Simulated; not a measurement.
# From LDA to G0W0: LiGaO2 (Pna2_1), part 2 of 2

Wanted: the gap of LiGaO2 (Pna2_1) with a many-body correction, and the time that it takes.

LDA, then G0W0 on it, plane waves, PAW. Known limits of the many-body steps: finite bands, screening cutoff and k mesh; no spin-orbit coupling in G0W0; d shells not analysed.

So far. Step 2 (Bands along the symmetry lines): Over mesh and path the gap is 3.365 eV, direct, at k = Γ.

In doubt: masses and optical values from hybrid runs of this build are listed as unsure (in some of the runs), which bears on the screening that GW takes from such a start.

## 3. G0W0 on the 4×2×4 mesh

G0W0 replaces the xc potential by a self-energy built once from the orbitals of the start. Levels are corrected in the window of bands that the input names, at points of the mesh.

This step: G0W0 on LDA, plane waves, PAW; PAW set soft_1.

Contents of input.yaml:

```yaml
crystal:
  lattice:
    - [5.395, 0.0, 0.0]
    - [0.0, 6.367, 0.0]
    - [0.0, 0.0, 5.005]
  atoms:
    - { symbol: Li, position: [0.418, 0.128, 0.51] }
    - { symbol: Li, position: [0.582, 0.872, 0.01] }
    - { symbol: Li, position: [0.082, 0.628, 0.01] }
    - { symbol: Li, position: [0.918, 0.372, 0.51] }
    - { symbol: Ga, position: [0.08226, 0.12627, 0.0] }
    - { symbol: Ga, position: [0.91774, 0.87373, 0.5] }
    - { symbol: Ga, position: [0.41774, 0.62627, 0.5] }
    - { symbol: Ga, position: [0.58226, 0.37373, 0.0] }
    - { symbol: O, position: [0.0682, 0.1117, 0.3695] }
    - { symbol: O, position: [0.9318, 0.8883, 0.8695] }
    - { symbol: O, position: [0.4318, 0.6117, 0.8695] }
    - { symbol: O, position: [0.5682, 0.3883, 0.3695] }
    - { symbol: O, position: [0.4069, 0.1376, 0.8937] }
    - { symbol: O, position: [0.5931, 0.8624, 0.3937] }
    - { symbol: O, position: [0.0931, 0.6376, 0.3937] }
    - { symbol: O, position: [0.9069, 0.3624, 0.8937] }
kpoints:
  mp_grid: { grid: [4, 2, 4] }
hamiltonian:
  xc: lda
  pseudopotentials: { kind: paw, paw: { folder: soft_1 }, xc_functional: pbe }
scf:
  occupations: { method: fixed }
gw:
  n_empty_bands: 942
  ecut_chi: 180.0
  qp_bands: [v4, c4]
  qp_kpoints: band_edges
  screening: { model: contour_deformation }
```

On the command line:

```console
$ dft run input.yaml --threads 3 --pin off --max-ram 92160MiB --backend cuda --events-out ev --progress --plain --runs-dir out --devices 1 --max-vram 13GiB
```

Numbers of over 12 decimals in the logs are rounded to 6 here.

What it wrote:

```text
GPUs: using 1 of 1 available (devices: 1).
[...]
GPU FFT provider: cuFFT
GPU libraries: cuBLAS 13.8.2, cuFFT 12.4.0, cuSOLVER 12.3.4
Crystal: 16 atoms, lattice volume = 171.922 Å³
Basis set: ecut = 420 eV, 3371 PW (Γ)
Bands: 72, of which v1, the nominal top of the filled ones, is band 56 counted from 1 (55 counted from 0)
Symmetry: 4 space group operations
[...]
k-points: 18 of 32 (time reversal used)
[...]
GPU buffer pool allocated for 64800 grid points (all kernels)
[...]
SCF iter   1: F=—  HF=-20094.356357 eV  |F-HF|=—  |Δ(HF+E_count)|=         —  Δρ=1.14e-1  dr2=1.08e1  ethr=3.10e-3  ⟨swp⟩=4.8  Hψ=3938  notcnv=0  defer=241
[...]
SCF iter  10: F=-20090.020043 eV  HF=-20090.020043 eV  |F-HF|=1.46e-9  |Δ(HF+E_count)|=   6.40e-8  Δρ=2.23e-6  dr2=8.25e-9  ethr=8.93e-11  ⟨swp⟩=10.7  Hψ=4879  notcnv=0
SCF 1 converged in 10 iterations: F = -20090.020043 eV  dr2 = 8.25e-9
[...]
NSCF: frozen V_eff on 18 k-points
the band table was solved once the SCF had ended and its energy, with any forces and stress, was formed, with the checks that follow a solve (4756 applications of the Hamiltonian). They found nothing against the state; the energy, forces and stress were not computed again (output.eigenvalues in the input reference)
[...]
G₀W₀ screening: q 1/18
[... further progress lines ...]
SCF converged after 10 iterations
Free energy (F): -20090.020043 eV
[...]
Internal energy: -20090.020043 eV  (E = F + TS)
E sigma→0 (E₀):  -20090.020043 eV
Fermi energy:    4.344365 eV
[...]
--- Band table (eV; the first three rows and the last of 18) ---
  k-point 0: bands = [... 52 lower, 3.9018, 4.2866, 4.3185, 4.3444, 7.7086, 10.9211, 11.4029, 12.4035, ... 12 higher]
  k-point 1: bands = [... 52 lower, 3.9422, 3.9529, 4.1997, 4.2474, 8.4688, 10.6380, 11.1339, 12.1877, ... 12 higher]
  k-point 2: bands = [... 52 lower, 4.0221, 4.0221, 4.0809, 4.0809, 9.7794, 9.7794, 11.4784, 11.4784, ... 12 higher]
  k-point 17: bands = [... 52 lower, 3.8825, 3.8825, 3.8903, 3.8903, 11.0326, 11.0326, 11.1370, 11.1370, ... 12 higher]
--- G₀W₀: contour deformation, 6 samples at zero and on the imaginary axis and 2 off it, 32 q-points, 942 empty bands' worth ---
  eigenvalues of the whole cell's RPA ε∞ on this k-mesh (on a slab, of 1 + 4πα/V) = 3.1903, 3.2391, 3.2664; static W/v taken at q = 0 is 0.310684
  bands read: the sum over 998 bands ends inside a degenerate multiplet in 1 slot, whose members it reads at an even weight; the widest, k=14: bands 997 to 1000 (counted from 1) at 2/4 each
  gw.qp_kpoints: band_edges: 18 of 18 stored k-points solved, in 1 pass; an edge of the gap read off the rows below is read off those points alone
    ik  band        ε_KS         Σx   Σc(E_QP)       V_xc       Z   E_QP_lin       E_QP  E_QP is
     0    53      3.9018   -26.3944     4.6231   -20.5428  0.7575     2.6492     2.6733  root
     0    54      4.2866   -27.6494     4.3010   -22.2034  0.7649     3.1236     3.1417  root
     0    55      4.3185   -27.6376     4.2444   -22.2667  0.7658     3.1750     3.1920  root
     0    56      4.3444   -27.5823     4.2465   -22.2200  0.7657     3.2120     3.2286  root
     0    57      7.7086   -10.3739    -3.4706   -14.9772  0.8269     8.8511     8.8413  root
     0    58     10.9211   -11.3796    -4.3731   -17.3339  0.8103    12.5326    12.5022  root
     0    59     11.4029   -11.8116    -4.5254   -17.9752  0.8020    13.0776    13.0412  root
     0    60     12.4035    -7.6970    -4.2250   -13.2002  0.8230    13.7019    13.6815  root
     1    53      3.9422   -26.6246     4.5234   -20.8928  0.7596     2.7113     2.7338  root
     1    54      3.9529   -26.2905     4.5920   -20.4821  0.7580     2.7133     2.7365  root
     1    55      4.1997   -27.4874     4.3320   -21.9978  0.7642     3.0233     3.0420  root
     1    56      4.2474   -27.4959     4.2880   -22.0665  0.7650     3.0882     3.1061  root
     1    57      8.4688   -11.2261    -3.4860   -15.9154  0.8195     9.6842     9.6721  root
     1    58     10.6380   -10.8786    -4.3071   -16.7076  0.8124    12.1871    12.1598  root
     1    59     11.1339    -9.5396    -4.3048   -15.2763  0.8209    12.5894    12.5657  root
     1    60     12.1877    -7.7985    -4.2004   -13.2789  0.8234    13.4875    13.4676  root
     2    53      4.0221   -26.8740     4.4546   -21.2275  0.7613     2.8090     2.8301  root
     2    54      4.0221   -26.8740     4.4546   -21.2275  0.7613     2.8090     2.8301  root
     2    55      4.0809   -27.1114     4.3904   -21.5473  0.7627     2.8873     2.9073  root
     2    56      4.0809   -27.1114     4.3904   -21.5473  0.7627     2.8873     2.9073  root
     2    57      9.7794   -11.1059    -3.9434   -16.4343  0.8132    11.1850    11.1643  root
     2    58      9.7794   -11.1059    -3.9434   -16.4343  0.8132    11.1850    11.1643  root
     2    59     11.4784    -8.3990    -4.2106   -13.9340  0.8264    12.8224    12.8027  root
     2    60     11.4784    -8.3990    -4.2106   -13.9340  0.8264    12.8224    12.8027  root
     3    53      3.9347   -26.9029     4.3394   -21.3921  0.7631     2.7432     2.7633  root
     3    54      3.9347   -26.9029     4.3394   -21.3921  0.7631     2.7432     2.7633  root
     3    55      4.1478   -27.2150     4.3749   -21.6776  0.7631     2.9659     2.9853  root
     3    56      4.1478   -27.2150     4.3749   -21.6776  0.7631     2.9659     2.9853  root
     3    57      9.2024   -11.6555    -3.6768   -16.6526  0.8141    10.5388    10.5226  root
     3    58      9.2024   -11.6555    -3.6768   -16.6526  0.8141    10.5388    10.5226  root
     3    59     12.7185    -8.1136    -4.4068   -13.8744  0.8211    14.0952    14.0725  root
     3    60     12.7185    -8.1136    -4.4068   -13.8744  0.8211    14.0952    14.0725  root
     4    53      3.9162   -26.4787     4.4873   -20.7856  0.7600     2.6881     2.7104  root
     4    54      3.9162   -26.4787     4.4873   -20.7856  0.7600     2.6881     2.7104  root
     4    55      4.0300   -27.0057     4.4080   -21.4190  0.7623     2.8310     2.8514  root
     4    56      4.0300   -27.0057     4.4080   -21.4190  0.7623     2.8310     2.8514  root
     4    57      9.5698   -11.4206    -3.8164   -16.5993  0.8128    10.9507    10.9321  root
     4    58      9.5698   -11.4206    -3.8164   -16.5993  0.8128    10.9507    10.9321  root
     4    59     12.3952   -10.5061    -4.5671   -16.6280  0.8023    13.9852    13.9500  root
     4    60     12.3952   -10.5061    -4.5671   -16.6280  0.8023    13.9852    13.9500  root
[...]
16    57     10.3215   -10.8701    -4.1497   -16.4705  0.8112    11.7962    11.7721  root
    16    58     10.4089   -11.0743    -4.1397   -16.6752  0.8093    11.8948    11.8700  root
    16    59     11.1472   -10.2651    -4.1627   -15.8418  0.8122    12.5856    12.5611  root
    16    60     11.2679   -10.2573    -4.1741   -15.8448  0.8105    12.7064    12.6813  root
    17    53      3.8825   -25.9721     4.5994   -20.1462  0.7576     2.6320     2.6560  root
    17    54      3.8825   -25.9721     4.5994   -20.1462  0.7576     2.6320     2.6560  root
    17    55      3.8903   -26.2843     4.5065   -20.5706  0.7593     2.6605     2.6832  root
    17    56      3.8903   -26.2843     4.5065   -20.5706  0.7593     2.6605     2.6832  root
    17    57     11.0326   -10.5212    -4.2770   -16.2695  0.8092    12.5309    12.5040  root
    17    58     11.0326   -10.5212    -4.2770   -16.2695  0.8092    12.5309    12.5040  root
    17    59     11.1370   -10.5252    -4.2778   -16.2842  0.8080    12.6462    12.6183  root
    17    60     11.1370   -10.5252    -4.2778   -16.2842  0.8080    12.6462    12.6183  root
```

It took 2.7 min on 1 × NVIDIA H100 80GB HBM3 (shared by 6 runs) with 3 threads of AMD EPYC 7R13 (Zen 3), shared host; peak memory 4.9 GiB.

Numbers from this step:

```
bands summed                                    : 998
RPA ε∞ on this mesh (eigenvalues)               : 3.190, 3.239, 3.266
plane waves in the screening matrix             : 929
q-points in the mesh                            : 32
G0W0 gap over the corrected points              : 5.613 eV
k of the valence top                            : 0, 0, 0
k of the conduction bottom                      : 0, 0, 0
starting gap on the mesh                        : 3.364 eV
Z at the valence top                            : 0.7657
Z at the conduction bottom                      : 0.8269
least direct G0W0 gap over the corrected points : 5.613 eV
```

Over all 18 irreducible mesh points the G0W0 gap is 5.613 eV, direct, at k = Γ. The LDA gap of this run on the mesh is 3.364 eV. The two states that bound the G0W0 gap lie that far apart at the start, so the correction of the gap is 5.613 − 3.364 = +2.249 eV. The start of this run differs from the step before in mesh (4×4×6 and 4×2×4).

Labels follow the order of the start: v1 is the top filled band, c1 the lowest empty one; levels that stay degenerate share a row, the window can cut a multiplet, doubted levels are not marked in this list, bands outside the window were not corrected, and the list may be a part of the corrected levels. The levels before and after the correction (eV, zero at the valence-band top of each column):

```csv
,conduction bottom,valence top
Kohn-Sham,3.36,0.00
G0W0,5.61,0.00
```

```csv
,level,occupation,energy (eV)
Kohn-Sham,Γ v4,2,-0.443
Kohn-Sham,Γ v3,2,-0.058
Kohn-Sham,Γ v2,2,-0.026
Kohn-Sham,Γ v1,2,0.000
Kohn-Sham,Γ c1,0,3.364
Kohn-Sham,Γ c2,0,6.577
Kohn-Sham,Γ c3,0,7.059
Kohn-Sham,Γ c4,0,8.059
G0W0,Γ v4,2,-0.555
G0W0,Γ v3,2,-0.087
G0W0,Γ v2,2,-0.037
G0W0,Γ v1,2,0.000
G0W0,Γ c1,0,5.613
G0W0,Γ c2,0,9.274
G0W0,Γ c3,0,9.813
G0W0,Γ c4,0,10.453
```

The parts of the quasiparticle energy for the two states that bound the G0W0 gap, in eV on the run's own scale (QP = start + Σx + Σc − Vxc, with Σc at the quasiparticle energy):

| edge | k | band | start | Σx | Σc | Vxc | Z | QP |
| --- | --- | --- | --- | --- | --- | --- | --- | --- |
| valence top | Γ | 56 | 4.344 | −27.582 | 4.247 | −22.220 | 0.766 | 3.229 |
| conduction bottom | Γ | 57 | 7.709 | −10.374 | −3.471 | −14.977 | 0.827 | 8.841 |

## 4. Spin-orbit coupling

This run has two-component orbitals with spin-orbit coupling.

This step: DFT, LDA with spin-orbit coupling, plane waves, PAW; PAW set soft_1.

input.yaml: that of step 3 with these lines changed.

```diff
@@ -23,13 +23,24 @@
 kpoints:
-  mp_grid: { grid: [4, 2, 4] }
+  mp_grid: { grid: [4, 4, 6] }
+  band_path:
+    path:
+      - [0.0, 0.0, 0.0]
+      - [0.5, 0.0, 0.0]
+      - [0.5, 0.5, 0.0]
+      - [0.0, 0.5, 0.0]
+      - [0.0, 0.0, 0.5]
+      - [0.5, 0.0, 0.5]
+      - [0.5, 0.5, 0.5]
+      - [0.0, 0.5, 0.5]
+    npoints: 1
 hamiltonian:
   xc: lda
-  pseudopotentials: { kind: paw, paw: { folder: soft_1 }, xc_functional: pbe }
+  pseudopotentials: { kind: paw_fr, paw: { folder: soft_1 }, xc_functional: pbe }
 scf:
   occupations: { method: fixed }
-gw:
-  n_empty_bands: 942
-  ecut_chi: 180.0
-  qp_bands: [v4, c4]
-  qp_kpoints: band_edges
-  screening: { model: contour_deformation }
+  n_extra_bands: 18
+magnetization:
+  noncollinear: true
+  spin_orbit: true
+output:
+  eigenvalues: true
```

What it wrote:

```text
[...]
GPUs: using 1 of 1 available (devices: 1).
[...]
non-collinear run that drives no moment, with spin-orbit: no starting moment large enough to seed its density (crystal.atoms[].spin), no starting occupations that ask for one, no magnetisation constraint and no magnetic field, so the semilocal B_xc is pinned to zero
[...]
GPU FFT provider: cuFFT
GPU libraries: cuBLAS 13.8.2, cuFFT 12.4.0, cuSOLVER 12.3.4
Crystal: 16 atoms, lattice volume = 171.922 Å³
Basis set: ecut = 420 eV, 3371 PW (Γ)
Bands: 130, of which v1, the nominal top of the filled ones, is band 112 counted from 1 (111 counted from 0)
Symmetry: 4 space group operations + 4 with time reversal
[...]
k-points: 36 of 96 (time reversal used)
Projection manifold: j_resolved (fully-relativistic pseudo-atomic orbitals)
[...]
GPU buffer pool allocated for 64800 grid points (all kernels)
[...]
SCF iter   1: F=—  HF=-20094.669473 eV  |F-HF|=—  |Δ(HF+E_count)|=         —  Δρ=1.14e-1  dr2=1.08e1  dr2_m=0.00e0 (ungated)  ethr=3.10e-3  |M|=0.00e0 ∫|m|=0.00e0 μB  |m|>n=0.0e0 m-floor=0.0e0 τ_xc=0.0e0  β_m=0.30  ⟨swp⟩=4.9  Hψ=17189  notcnv=0  defer=484
[...]
spin=Noncollinear: Resta preconditioning applied to the charge; magnetization (m_x, m_y, m_z) channels mix plain (no charge-response kernel on spin).
SCF iter   2: F=—  HF=-20092.307298 eV  |F-HF|=—  |Δ(HF+E_count)|=    2.36e0  Δρ=7.38e-2  dr2=4.78e0  dr2_m=0.00e0 (ungated)  ethr=3.10e-3  |M|=0.00e0 ∫|m|=0.00e0 μB  |m|>n=0.0e0 m-floor=0.0e0 τ_xc=0.0e0  β_m=0.57  ⟨swp⟩=2.0  Hψ=8736  notcnv=0  defer=480
[...]
SCF iter  10: F=-20090.323383 eV  HF=-20090.323383 eV  |F-HF|=1.38e-9  |Δ(HF+E_count)|=   5.65e-8  Δρ=3.35e-6  dr2=1.78e-8  dr2_m=0.00e0 (ungated)  ethr=8.93e-11  |M|=0.00e0 ∫|m|=0.00e0 μB  |m|>n=0.0e0 m-floor=0.0e0 τ_xc=0.0e0  ⟨swp⟩=11.5  Hψ=18795  notcnv=0
SCF 1 converged in 10 iterations: F = -20090.323383 eV  dr2 = 1.78e-8
[...]
SCF converged after 10 iterations
Magnetization: |M| = 0.0000 μB,  M = (+0.0000, +0.0000, +0.0000) μB
Absolute magnetization: 0.0000 μB (∫|m|)
  site 0: m = (+0.0000, +0.0000, +0.0000) μB, |m| = 0.0000 μB  (R = 0.79 Å)
  site 1: m = (+0.0000, +0.0000, +0.0000) μB, |m| = 0.0000 μB  (R = 0.79 Å)
  site 2: m = (+0.0000, +0.0000, +0.0000) μB, |m| = 0.0000 μB  (R = 0.79 Å)
  site 3: m = (+0.0000, +0.0000, +0.0000) μB, |m| = 0.0000 μB  (R = 0.79 Å)
  site 4: m = (+0.0000, +0.0000, +0.0000) μB, |m| = 0.0000 μB  (R = 0.76 Å)
  site 5: m = (+0.0000, +0.0000, +0.0000) μB, |m| = 0.0000 μB  (R = 0.76 Å)
  site 6: m = (+0.0000, +0.0000, +0.0000) μB, |m| = 0.0000 μB  (R = 0.76 Å)
  site 7: m = (+0.0000, +0.0000, +0.0000) μB, |m| = 0.0000 μB  (R = 0.76 Å)
[...]
site 12: m = (+0.0000, +0.0000, +0.0000) μB, |m| = 0.0000 μB  (R = 0.76 Å)
  site 13: m = (+0.0000, +0.0000, +0.0000) μB, |m| = 0.0000 μB  (R = 0.76 Å)
  site 14: m = (+0.0000, +0.0000, +0.0000) μB, |m| = 0.0000 μB  (R = 0.76 Å)
  site 15: m = (+0.0000, +0.0000, +0.0000) μB, |m| = 0.0000 μB  (R = 0.76 Å)
Free energy (F): -20090.323383 eV
[...]
Internal energy: -20090.323383 eV  (E = F + TS)
E sigma→0 (E₀):  -20090.323383 eV
Fermi energy:    4.346016 eV
[...]
--- Band table (eV; the first three rows and the last of 36) ---
  k-point 0: bands = [... 108 lower, 4.3176, 4.3176, 4.3460, 4.3460, 7.7081, 7.7081, 10.9203, 10.9203, ... 14 higher]
  k-point 1: bands = [... 108 lower, 4.2442, 4.2442, 4.2859, 4.2859, 8.0834, 8.0834, 10.7911, 10.7911, ... 14 higher]
  k-point 2: bands = [... 108 lower, 4.1376, 4.1376, 4.1978, 4.1978, 8.9076, 8.9076, 10.4234, 10.4234, ... 14 higher]
  k-point 35: bands = [... 108 lower, 3.8901, 3.8901, 3.8901, 3.8901, 11.0306, 11.0306, 11.0306, 11.0306, ... 14 higher]
```

Wall time 16 s (1 × NVIDIA H100 80GB HBM3 (shared by 6 runs) with 3 threads); peak memory 1.1 GiB.

Numbers from this step:

```yaml
gap: 3.362 eV
valence_top_at: Γ
conduction_bottom_at: Γ
least_direct_gap: 3.362 eV
```

Over mesh and listed points the gap is 3.362 eV, direct, at k = Γ. LDA+SOC against LDA: 3.362 − 3.365 = −0.003 eV, with the same mesh, set of files (read in its fully relativistic form for the spin-orbit run) and cutoff, and both edges at the same k points. The spin-orbit run sees mesh and listed points alone, so its gap is an upper bound: the coupling can move an edge off these points, the more so as this crystal has no centre of inversion, and the change over the zone, its sign included where it is small, is not known.

## 5. Side by side

Each gap is the least one over the points named; times are wall times on shared hosts, not benchmarks. A G0W0 time includes the run's own self-consistent start. Runs with listed points see these and the mesh alone, so an edge that moves elsewhere is missed. Rows marked * are further runs, not shown as steps, whose inputs differ from the G0W0 step on the same start in the columns given; solver thresholds can differ too.

| level | mesh | files, cutoff | bands summed, screening | points | gap (eV) | valence top | conduction bottom | least direct gap (eV) | time |
| --- | --- | --- | --- | --- | --- | --- | --- | --- | --- |
| LDA | 4×4×6 | soft_1 PAW, 420 eV | - | mesh and path | 3.365 | Γ | Γ | 3.365 | 14 s |
| LDA+SOC | 4×4×6 | soft_1 PAW, 420 eV | - | mesh and listed points | 3.362 | Γ | Γ | 3.362 | 16 s |
| G0W0@LDA* | 4×2×4 | soft_1 PAW, 420 eV | 210, 54 eV | all 18 irreducible mesh points | 5.440 | Γ | Γ | 5.440 | 31 s |
| G0W0@LDA* | 4×2×4 | soft_1 PAW, 420 eV | 494, 108 eV | all 18 irreducible mesh points | 5.499 | Γ | Γ | 5.499 | 40 s |
| G0W0@LDA | 4×2×4 | soft_1 PAW, 420 eV | 998, 180 eV | all 18 irreducible mesh points | 5.613 | Γ | Γ | 5.613 | 2.7 min |
| G0W0@LDA* | 2×2×2 | soft_1 PAW, 420 eV | 494, 108 eV | all 8 irreducible mesh points | 5.502 | Γ | Γ | 5.502 | 15 s |
| G0W0@LDA* | 4×2×4 | soft_1 PAW, 420 eV | 998, 180 eV, plasmon pole | all 18 irreducible mesh points | 5.610 | Γ | Γ | 5.610 | 3.5 min |

## 6. What came out

```json
{
  "LDA gap over mesh and path": "3.365 eV, direct, at k = Γ",
  "G0W0@LDA gap over all 18 irreducible mesh points": "5.613 eV, direct, at k = Γ",
  "LDA+SOC gap over mesh and listed points": "3.362 eV",
  "GW settings": "4×2×4 mesh, 942 empty bands, screening to 180 eV, PAW set soft_1 files",
  "known limits": "finite bands, screening cutoff and k mesh; no spin-orbit coupling in G0W0; d shells not analysed"
}
```

What this shows: Over all 18 irreducible mesh points the G0W0 gap is 5.613 eV, direct, at k = Γ. The LDA gap of this run on the mesh is 3.364 eV. The two states that bound the G0W0 gap lie that far apart at the start, so the correction of the gap is 5.613 − 3.364 = +2.249 eV. The valence state moves by 3.229 − 4.344 = −1.115 eV and the conduction state by 8.841 − 7.709 = +1.132 eV, on the run's own scale; with 210 bands the edge states move by −0.682 and +1.393 eV, so the split between the edges depends on the bands and cutoff. Both edges that LDA shows over mesh and path lie at k points where levels were corrected. Levels at other points were not corrected, so a lower G0W0 gap elsewhere in the zone is not ruled out. From 210 bands and 54 eV to 998 bands and 180 eV the gap moves by 5.613 − 5.440 = +0.173 eV (rung by rung 5.440, 5.499, 5.613 eV); bands and screening cutoff rise together, so their parts are not told apart. A line in one over the bands through the two highest rungs gives 5.613 + (5.613 − 5.499) × 494 / (998 − 494) = 5.725 eV, and through the pair below 5.499 + (5.499 − 5.440) × 210 / (494 − 210) = 5.543 eV. The two differ by 0.182 eV, not under the 0.030 eV asked, so the law does not hold well over these rungs and the limit is not known. With the 2×2×2 mesh in place of the 4×2×4 mesh and all else as in the G0W0@LDA row with 494 bands, the gap differs by 5.502 − 5.499 = +0.003 eV, and that of the start by 3.363 − 3.364 = −0.001 eV. With the plasmon pole model in place of the contour deformation model and all else as in the G0W0@LDA row with 998 bands, the gap differs by 5.610 − 5.613 = −0.003 eV. G0W0 on other starts in this series, not shown as steps and not all at these settings: 5.958 eV on r2SCAN (4×2×4, soft_1 PAW, 998 bands, 180 eV) and 6.467 eV on HSE06 (4×2×4, soft_1 PAW, 998 bands, 180 eV). LDA+SOC against LDA: 3.362 − 3.365 = −0.003 eV, with the same mesh, set of files (read in its fully relativistic form for the spin-orbit run) and cutoff, and both edges at the same k points. The spin-orbit run sees mesh and listed points alone, so its gap is an upper bound: the coupling can move an edge off these points, the more so as this crystal has no centre of inversion, and the change over the zone, its sign included where it is small, is not known. What spin-orbit coupling does to the G0W0 levels was not computed, so no sum with the G0W0 gap is formed. The G0W0 runs are scalar-relativistic. One-shot GW is known to converge slowly in bands for compounds with shallow d shells. The cell holds Ga; the filling of the d shell and its place against the gap were not analysed here. G0W0@LDA runs of this series with other atomic data on the same mesh, not shown as steps, give 5.701 eV (hard PAW, 1020 eV, 1469 bands, screening to 234 eV); where bands and cutoffs differ too, the part of the files is not isolated.

[Paths, hosts, dates, memory and timing lines, banners, echoed tables and standing remarks are left out of the program output.]

[Logs are printed without paths, hosts, clocks, repeated set-up lines and the standing remarks that a program may print on its own settings, such as how far it seeks lower states.]

[Runs of the session that timed out or met a known fault of the program may be left out.]

[Cells called generated may have been cut or substituted from an entry of the Crystallography Open Database or the Materials Project.]

[Hosts, paths, dates, database ids (printed as entryN), source tags and the programs' standing remarks are cut or masked in the printed files.]

[Where an RPA ε∞ is given, it is that of the G0W0 mesh and is not shown converged in it. Names of k-points follow the symmetry that the program found, which can be lower than the space group named. Band edges on a path are those of the sampled points; other points can move an edge, and change direct to indirect where valleys lie close.]

[Hybrid gaps are those of their k-mesh and are not shown converged in it.]
